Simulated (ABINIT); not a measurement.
# BeSe (F-43m): third-order response

Aim: Raman and infrared lines of BeSe (F-43m).

Main program and level: ABINIT 10.8.3; DFT LDA, scalar-relativistic, plane waves, HGH norm-conserving pseudopotentials.

The database entry behind the starting cell differs from later determinations by our own check (about 1.3 % short), so it need not match the best structure at ambient conditions.

### 1. The starting structure

The structure is cubic, space group F-43m (No. 216). The conventional cell has a = 5.070 Å, b = 5.070 Å, c = 5.070 Å, α = 90.00°, β = 90.00°, γ = 90.00°. Nearest to Be lie 4 Se at 2.20 Å. Se has 4 Be at 2.20 Å nearest. Farther neighbours and most contacts between anions are not listed.

### 2. A first look

A first run with smearing and empty bands tells whether the crystal has a gap, which decides between fixed occupations and smearing later on.

The input, probe.abi:

```
# ground state
tolvrs 1.0d-08
prtden 1
prtwf 1

# basis, mesh and filling
ecut 40.0
ecutsm 0.5
ixc 7
ngkpt 6 6 6
nshiftk 1
shiftk 0.0 0.0 0.0
istwfk *1
occopt 7
tsmear 0.005
nband 9
nstep 100
diemac 9.0
prtebands 0
prtgsr 0

# cell and atoms
acell 3*1.0 Angstrom
rprim 
    -2.535 0.0 2.535
    0.0 2.535 2.535
    -2.535 2.535 0.0
ntypat 2
znucl 4 34
natom 2
typat 1 2
xred 
    0.0 0.0 0.0
    0.25 0.25 0.25
pp_dirpath "./pseudo"
pseudos "Be.hgh, Se.hgh"
```

Started as:

```sh
$ OMP_NUM_THREADS=1 mpirun -n 2 abinit probe.abi > probe.log
```

Numbers of over 12 decimals in the logs are rounded to 6 here.

probe.abo, the main output file:

```text
[banners, grids, parts of the stress and lines that vanish by symmetry left out]
- input  file    -> probe.abi
- output file    -> probe.abo
- root for input  files -> probei
[...]
Symmetries : space group F-4 3 m (#216); Bravais cF (face-center cubic)
[...]
mpw =        2698          nfft =       64000          nkpt =          16
[...]
== DATASET  1 ==================================================================
[...]
cutoff_energies: {ecut:  40.0, pawecutdg:  -1.0, }
[...]
Exchange-correlation functional for the present dataset will be:
  LDA: Perdew-Wang 92 LSD fit to Ceperley-Alder data - ixc=7
[...]
ETOT  1  -10.684981742065    -1.068E+01 2.495E-02 1.128E+02
 ETOT  2  -10.704922760716    -1.994E-02 6.601E-04 5.417E+00
 ETOT  3  -10.705346913908    -4.242E-04 4.746E-04 3.620E-01
 ETOT  4  -10.705388921778    -4.201E-05 6.206E-05 4.155E-03
 ETOT  5  -10.705389083036    -1.613E-07 2.004E-05 1.208E-05
 ETOT  6  -10.705389083447    -4.107E-10 1.108E-05 3.974E-07
 ETOT  7  -10.705389083462    -1.506E-11 8.985E-07 5.387E-09
 At SCF step    7       vres2   =  5.39E-09 < tolvrs=  1.00E-08 =>converged.
[...]
sigma(1 1)=  1.32556618E-05  sigma(3 2)=  0.00000000E+00
  sigma(2 2)=  1.32556618E-05  sigma(3 1)=  0.00000000E+00
  sigma(3 3)=  1.32556618E-05  sigma(2 1)=  0.00000000E+00
[...]
convergence: {deltae: -1.506E-11, res2:  5.387E-09, residm:  8.985E-07, diffor: null, }
etotal    :  -1.07053891E+01
[...]
sigma(1 1)=  1.32556618E-05  sigma(3 2)=  0.00000000E+00
  sigma(2 2)=  1.32556618E-05  sigma(3 1)=  0.00000000E+00
  sigma(3 3)=  1.32556618E-05  sigma(2 1)=  0.00000000E+00
[...]
- sigma(1 1)=  3.89995033E-01  sigma(3 2)=  0.00000000E+00
- sigma(2 2)=  3.89995033E-01  sigma(3 1)=  0.00000000E+00
- sigma(3 3)=  3.89995033E-01  sigma(2 1)=  0.00000000E+00
[...]
fcart     -0.0000000000E+00 -0.0000000000E+00 -0.0000000000E+00
           strten      1.3255661760E-05  1.3255661760E-05  1.3255661760E-05
================================================================================

[key lines of the parts left out:]
pressure_GPa:  -3.9000E-01
```

The job ended after 4.1 s (2 MPI ranks of AMD EPYC 9R45, shared host).

Read from the output:

| Property | Result |
| --- | --- |
| volume per atom | 16.29 Å³ |
| pressure | -0.3900 GPa |
| gap on the k-mesh | 2.402 eV |

A gap of 2.4 eV opens on this mesh, so the crystal is taken as an insulator.

### 3. Relaxation

Frequencies change by per cents with a per cent of volume, so the structure is first brought to rest at this level of theory.

The input, relax.abi:

```
# relaxation
ionmov 2
optcell 2
dilatmx 1.08
ntime 40
tolmxf 1.0d-05
tolvrs 1.0d-14
prtwf 0
prtden 0
chksymtnons 0

# basis, mesh and filling
ecut 40.0
ecutsm 0.5
ixc 7
ngkpt 8 8 8
nshiftk 1
shiftk 0.0 0.0 0.0
istwfk *1
occopt 1
nband 4
nstep 100
diemac 9.0
prtebands 0
prtgsr 0

# cell and atoms
acell 3*1.0 Angstrom
rprim 
    -2.535 0.0 2.535
    0.0 2.535 2.535
    -2.535 2.535 0.0
ntypat 2
znucl 4 34
natom 2
typat 1 2
xred 
    0.0 0.0 0.0
    0.25 0.25 0.25
pp_dirpath "./pseudo"
pseudos "Be.hgh, Se.hgh"
```

Started as:

```sh
$ OMP_NUM_THREADS=1 mpirun -n 2 abinit relax.abi > relax.log
```

relax.abo, the main output file:

```text
[banners, grids, parts of the stress and lines that vanish by symmetry left out]
- input  file    -> relax.abi
- output file    -> relax.abo
- root for input  files -> relaxi
[...]
Symmetries : space group F-4 3 m (#216); Bravais cF (face-center cubic)
[...]
mpw =        3383          nfft =       91125          nkpt =          29
[...]
== DATASET  1 ==================================================================
[...]
cutoff_energies: {ecut:  40.0, pawecutdg:  -1.0, }
[...]
Exchange-correlation functional for the present dataset will be:
  LDA: Perdew-Wang 92 LSD fit to Ceperley-Alder data - ixc=7
[...]
ETOT  1  -10.689586381327    -1.069E+01 7.089E-02 1.640E+02
 ETOT  2  -10.704995422658    -1.541E-02 2.205E-06 8.586E+00
 ETOT  3  -10.705505783863    -5.104E-04 7.499E-06 5.781E-01
 ETOT  4  -10.705553269685    -4.749E-05 2.123E-07 6.396E-03
 ETOT  5  -10.705553443046    -1.734E-07 1.270E-09 2.148E-05
[...]
At SCF step   10       vres2   =  8.89E-17 < tolvrs=  1.00E-14 =>converged.
[...]
sigma(1 1)=  1.46468326E-05  sigma(3 2)=  0.00000000E+00
  sigma(2 2)=  1.46468326E-05  sigma(3 1)=  0.00000000E+00
  sigma(3 3)=  1.46468326E-05  sigma(2 1)=  0.00000000E+00
[...]
convergence: {deltae: -1.688E-13, res2:  8.891E-17, residm:  2.226E-20, diffor: null, }
etotal    :  -1.07055534E+01
[...]
ETOT  1  -10.705556951127    -1.071E+01 2.457E-09 4.156E-03
[...]
At SCF step    8       vres2   =  1.22E-16 < tolvrs=  1.00E-14 =>converged.
[...]
sigma(1 1)=  1.11425832E-05  sigma(3 2)=  0.00000000E+00
  sigma(2 2)=  1.11425832E-05  sigma(3 1)=  0.00000000E+00
  sigma(3 3)=  1.11425832E-05  sigma(2 1)=  0.00000000E+00
[...]
convergence: {deltae:  4.849E-13, res2:  1.225E-16, residm:  1.999E-20, diffor: null, }
etotal    :  -1.07055572E+01
[...]
ETOT  1  -10.705559994963    -1.071E+01 3.501E-07 4.134E-02
[...]
ETOT  7  -10.705562260256    -3.144E-13 2.458E-17 6.236E-13
 ETOT  8  -10.705562260256     1.776E-15 1.874E-19 1.167E-15
 At SCF step    8       vres2   =  1.17E-15 < tolvrs=  1.00E-14 =>converged.
[...]
sigma(1 1)= -6.67359335E-08  sigma(3 2)=  0.00000000E+00
  sigma(2 2)= -6.67359335E-08  sigma(3 1)=  0.00000000E+00
  sigma(3 3)= -6.67359335E-08  sigma(2 1)=  0.00000000E+00
[...]
convergence: {deltae:  1.776E-15, res2:  1.167E-15, residm:  1.874E-19, diffor: null, }
etotal    :  -1.07055623E+01
[...]
At Broyd/MD step   3, gradients are converged :
[...]
sigma(1 1)= -6.67359335E-08  sigma(3 2)=  0.00000000E+00
  sigma(2 2)= -6.67359335E-08  sigma(3 1)=  0.00000000E+00
  sigma(3 3)= -6.67359335E-08  sigma(2 1)=  0.00000000E+00
[...]
- sigma(1 1)= -1.96343895E-03  sigma(3 2)=  0.00000000E+00
- sigma(2 2)= -1.96343895E-03  sigma(3 1)=  0.00000000E+00
- sigma(3 3)= -1.96343895E-03  sigma(2 1)=  0.00000000E+00
[...]
fcart     -0.0000000000E+00 -0.0000000000E+00 -0.0000000000E+00
           strten     -6.6735933458E-08 -6.6735933458E-08 -6.6735933459E-08
================================================================================

[key lines of the parts left out:]
pressure_GPa:   1.9634E-03
Total energy (etotal) [Ha]= -1.07055622602558E+01
```

It took 14 s on 2 MPI ranks; 26 s of CPU time.

Relaxation path:

```tsv
step	energy less that of the first step (eV)	largest force (eV/Å)	volume (Å³)
1	0.0000	0.0000	32.58
2	-0.0001	0.0000	32.54
3	-0.0002	0.0000	32.40
```

```tsv
conventional cell, symmetrised	before	after	change
a (Å)	5.070	5.061	-0.2 %
b (Å)	5.070	5.061	-0.2 %
c (Å)	5.070	5.061	-0.2 %
volume (Å³/atom)	16.29	16.20	-0.5 %
```

The relaxed structure:

```
Be Se
1.0
    -2.53036    0.00000    2.53036
     0.00000    2.53036    2.53036
    -2.53036    2.53036    0.00000
Be Se
1 1
Cartesian
  0.0000 0.0000 0.0000
  -1.2652 1.2652 1.2652
```

This step gave:

```
volume per atom : 16.20 Å³
pressure        : 0.001963 GPa
```

The volume changes by -0.5 % in this run and stands -0.5 % from the first cell.

### 4. Ground state

First-order wavefunctions inherit every error of the ground state, hence the very tight tolvrs. ecutsm is kept as in the relaxation, so that the cell stays at rest.

The input, gs.abi:

```
# ground state
tolvrs 1.0d-16
prtden 1
prtwf 1

# basis, mesh and filling
ecut 40.0
ecutsm 0.5
ixc 7
ngkpt 8 8 8
nshiftk 1
shiftk 0.0 0.0 0.0
istwfk *1
occopt 1
nband 4
nstep 100
diemac 9.0
prtebands 0
prtgsr 0

# cell and atoms
acell 3*1.0 Angstrom
rprim 
    -2.530363655 0.0 2.530363655
    0.0 2.530363655 2.530363655
    -2.530363655 2.530363655 0.0
ntypat 2
znucl 4 34
natom 2
typat 1 2
xred 
    0.0 0.0 0.0
    0.25 0.25 0.25
pp_dirpath "./pseudo"
pseudos "Be.hgh, Se.hgh"
```

Started as:

```sh
$ OMP_NUM_THREADS=1 mpirun -n 2 abinit gs.abi > gs.log
```

gs.abo, the main output file:

```text
[banners, grids, parts of the stress and lines that vanish by symmetry left out]
- input  file    -> gs.abi
- output file    -> gs.abo
- root for input  files -> gsi
[...]
Symmetries : space group F-4 3 m (#216); Bravais cF (face-center cubic)
[...]
mpw =        2685          nfft =       64000          nkpt =          29
[...]
== DATASET  1 ==================================================================
[...]
cutoff_energies: {ecut:  40.0, pawecutdg:  -1.0, }
[...]
Exchange-correlation functional for the present dataset will be:
  LDA: Perdew-Wang 92 LSD fit to Ceperley-Alder data - ixc=7
[...]
ETOT  1  -10.684104712446    -1.068E+01 1.642E-01 1.177E+02
 ETOT  2  -10.704927232175    -2.082E-02 3.910E-06 6.633E+00
 ETOT  3  -10.705512101842    -5.849E-04 8.367E-06 4.302E-01
 ETOT  4  -10.705562089121    -4.999E-05 2.176E-07 4.572E-03
 ETOT  5  -10.705562268181    -1.791E-07 1.155E-09 1.611E-05
[...]
ETOT 10  -10.705562268946    -5.116E-13 7.117E-21 1.456E-16
 ETOT 11  -10.705562268946     4.796E-14 7.413E-23 9.314E-19
 At SCF step   11       vres2   =  9.31E-19 < tolvrs=  1.00E-16 =>converged.
[...]
sigma(1 1)= -6.67413547E-08  sigma(3 2)=  0.00000000E+00
  sigma(2 2)= -6.67413547E-08  sigma(3 1)=  0.00000000E+00
  sigma(3 3)= -6.67413547E-08  sigma(2 1)=  0.00000000E+00
[...]
convergence: {deltae:  4.796E-14, res2:  9.314E-19, residm:  7.413E-23, diffor: null, }
etotal    :  -1.07055623E+01
[...]
sigma(1 1)= -6.67413547E-08  sigma(3 2)=  0.00000000E+00
  sigma(2 2)= -6.67413547E-08  sigma(3 1)=  0.00000000E+00
  sigma(3 3)= -6.67413547E-08  sigma(2 1)=  0.00000000E+00
[...]
- sigma(1 1)= -1.96359845E-03  sigma(3 2)=  0.00000000E+00
- sigma(2 2)= -1.96359845E-03  sigma(3 1)=  0.00000000E+00
- sigma(3 3)= -1.96359845E-03  sigma(2 1)=  0.00000000E+00
[...]
fcart     -0.0000000000E+00 -0.0000000000E+00 -0.0000000000E+00
           strten     -6.6741354664E-08 -6.6741354664E-08 -6.6741354664E-08
================================================================================

[key lines of the parts left out:]
pressure_GPa:   1.9636E-03
```

It took 5 s on 2 MPI ranks.

Numbers from this step:

```yaml
pressure: 0.001964 GPa
```

The cell stands at 0.0020 GPa, close enough for phonons.

### 5. Empty bands

Empty bands on the ground state's density check that the gap assumed so far is there in this cell.

The input, gap.abi:

```
# empty bands on the ground state's density
iscf -2
getden_filepath "gso_DEN"
tolwfr 1.0d-12
nbdbuf 2
prtwf 0

# basis, mesh and filling
ecut 40.0
ecutsm 0.5
ixc 7
ngkpt 8 8 8
nshiftk 1
shiftk 0.0 0.0 0.0
istwfk *1
occopt 1
nband 8
nstep 100
diemac 9.0
prtebands 0
prtgsr 0

# cell and atoms
acell 3*1.0 Angstrom
rprim 
    -2.530363655 0.0 2.530363655
    0.0 2.530363655 2.530363655
    -2.530363655 2.530363655 0.0
ntypat 2
znucl 4 34
natom 2
typat 1 2
xred 
    0.0 0.0 0.0
    0.25 0.25 0.25
pp_dirpath "./pseudo"
pseudos "Be.hgh, Se.hgh"
```

Started as:

```sh
$ OMP_NUM_THREADS=1 mpirun -n 2 abinit gap.abi > gap.log
```

gap.abo, the main output file:

```text
[banners, grids, parts of the stress and lines that vanish by symmetry left out]
- input  file    -> gap.abi
- output file    -> gap.abo
- root for input  files -> gapi
[...]
Symmetries : space group F-4 3 m (#216); Bravais cF (face-center cubic)
[...]
mpw =        2685          nfft =       64000          nkpt =          29
[...]
== DATASET  1 ==================================================================
[...]
cutoff_energies: {ecut:  40.0, pawecutdg:  -1.0, }
[...]
Exchange-correlation functional for the present dataset will be:
  LDA: Perdew-Wang 92 LSD fit to Ceperley-Alder data - ixc=7
[...]
-outvars: echo values of variables after computation
            acell      1.8897261259E+00  1.8897261259E+00  1.8897261259E+00 Bohr
================================================================================
```

Wall time 3.8 s (2 MPI ranks).

Numbers from this step:

- gap on the k-mesh: 2.393 eV

In this cell the gap on the mesh is 2.4 eV, indirect (smallest direct 4.5 eV), so fixed occupations hold.

(Continued in part 2 of 2.)

[Host names and launcher messages were left out of these logs when they were recorded.]

[Logs are printed without paths, hosts, clocks, repeated set-up lines and the standing remarks that a program may print on its own settings, such as how far it seeks lower states.]

[Hosts, paths, dates, database ids (printed as entryN), source tags and the programs' standing remarks are cut or masked in the printed files.]
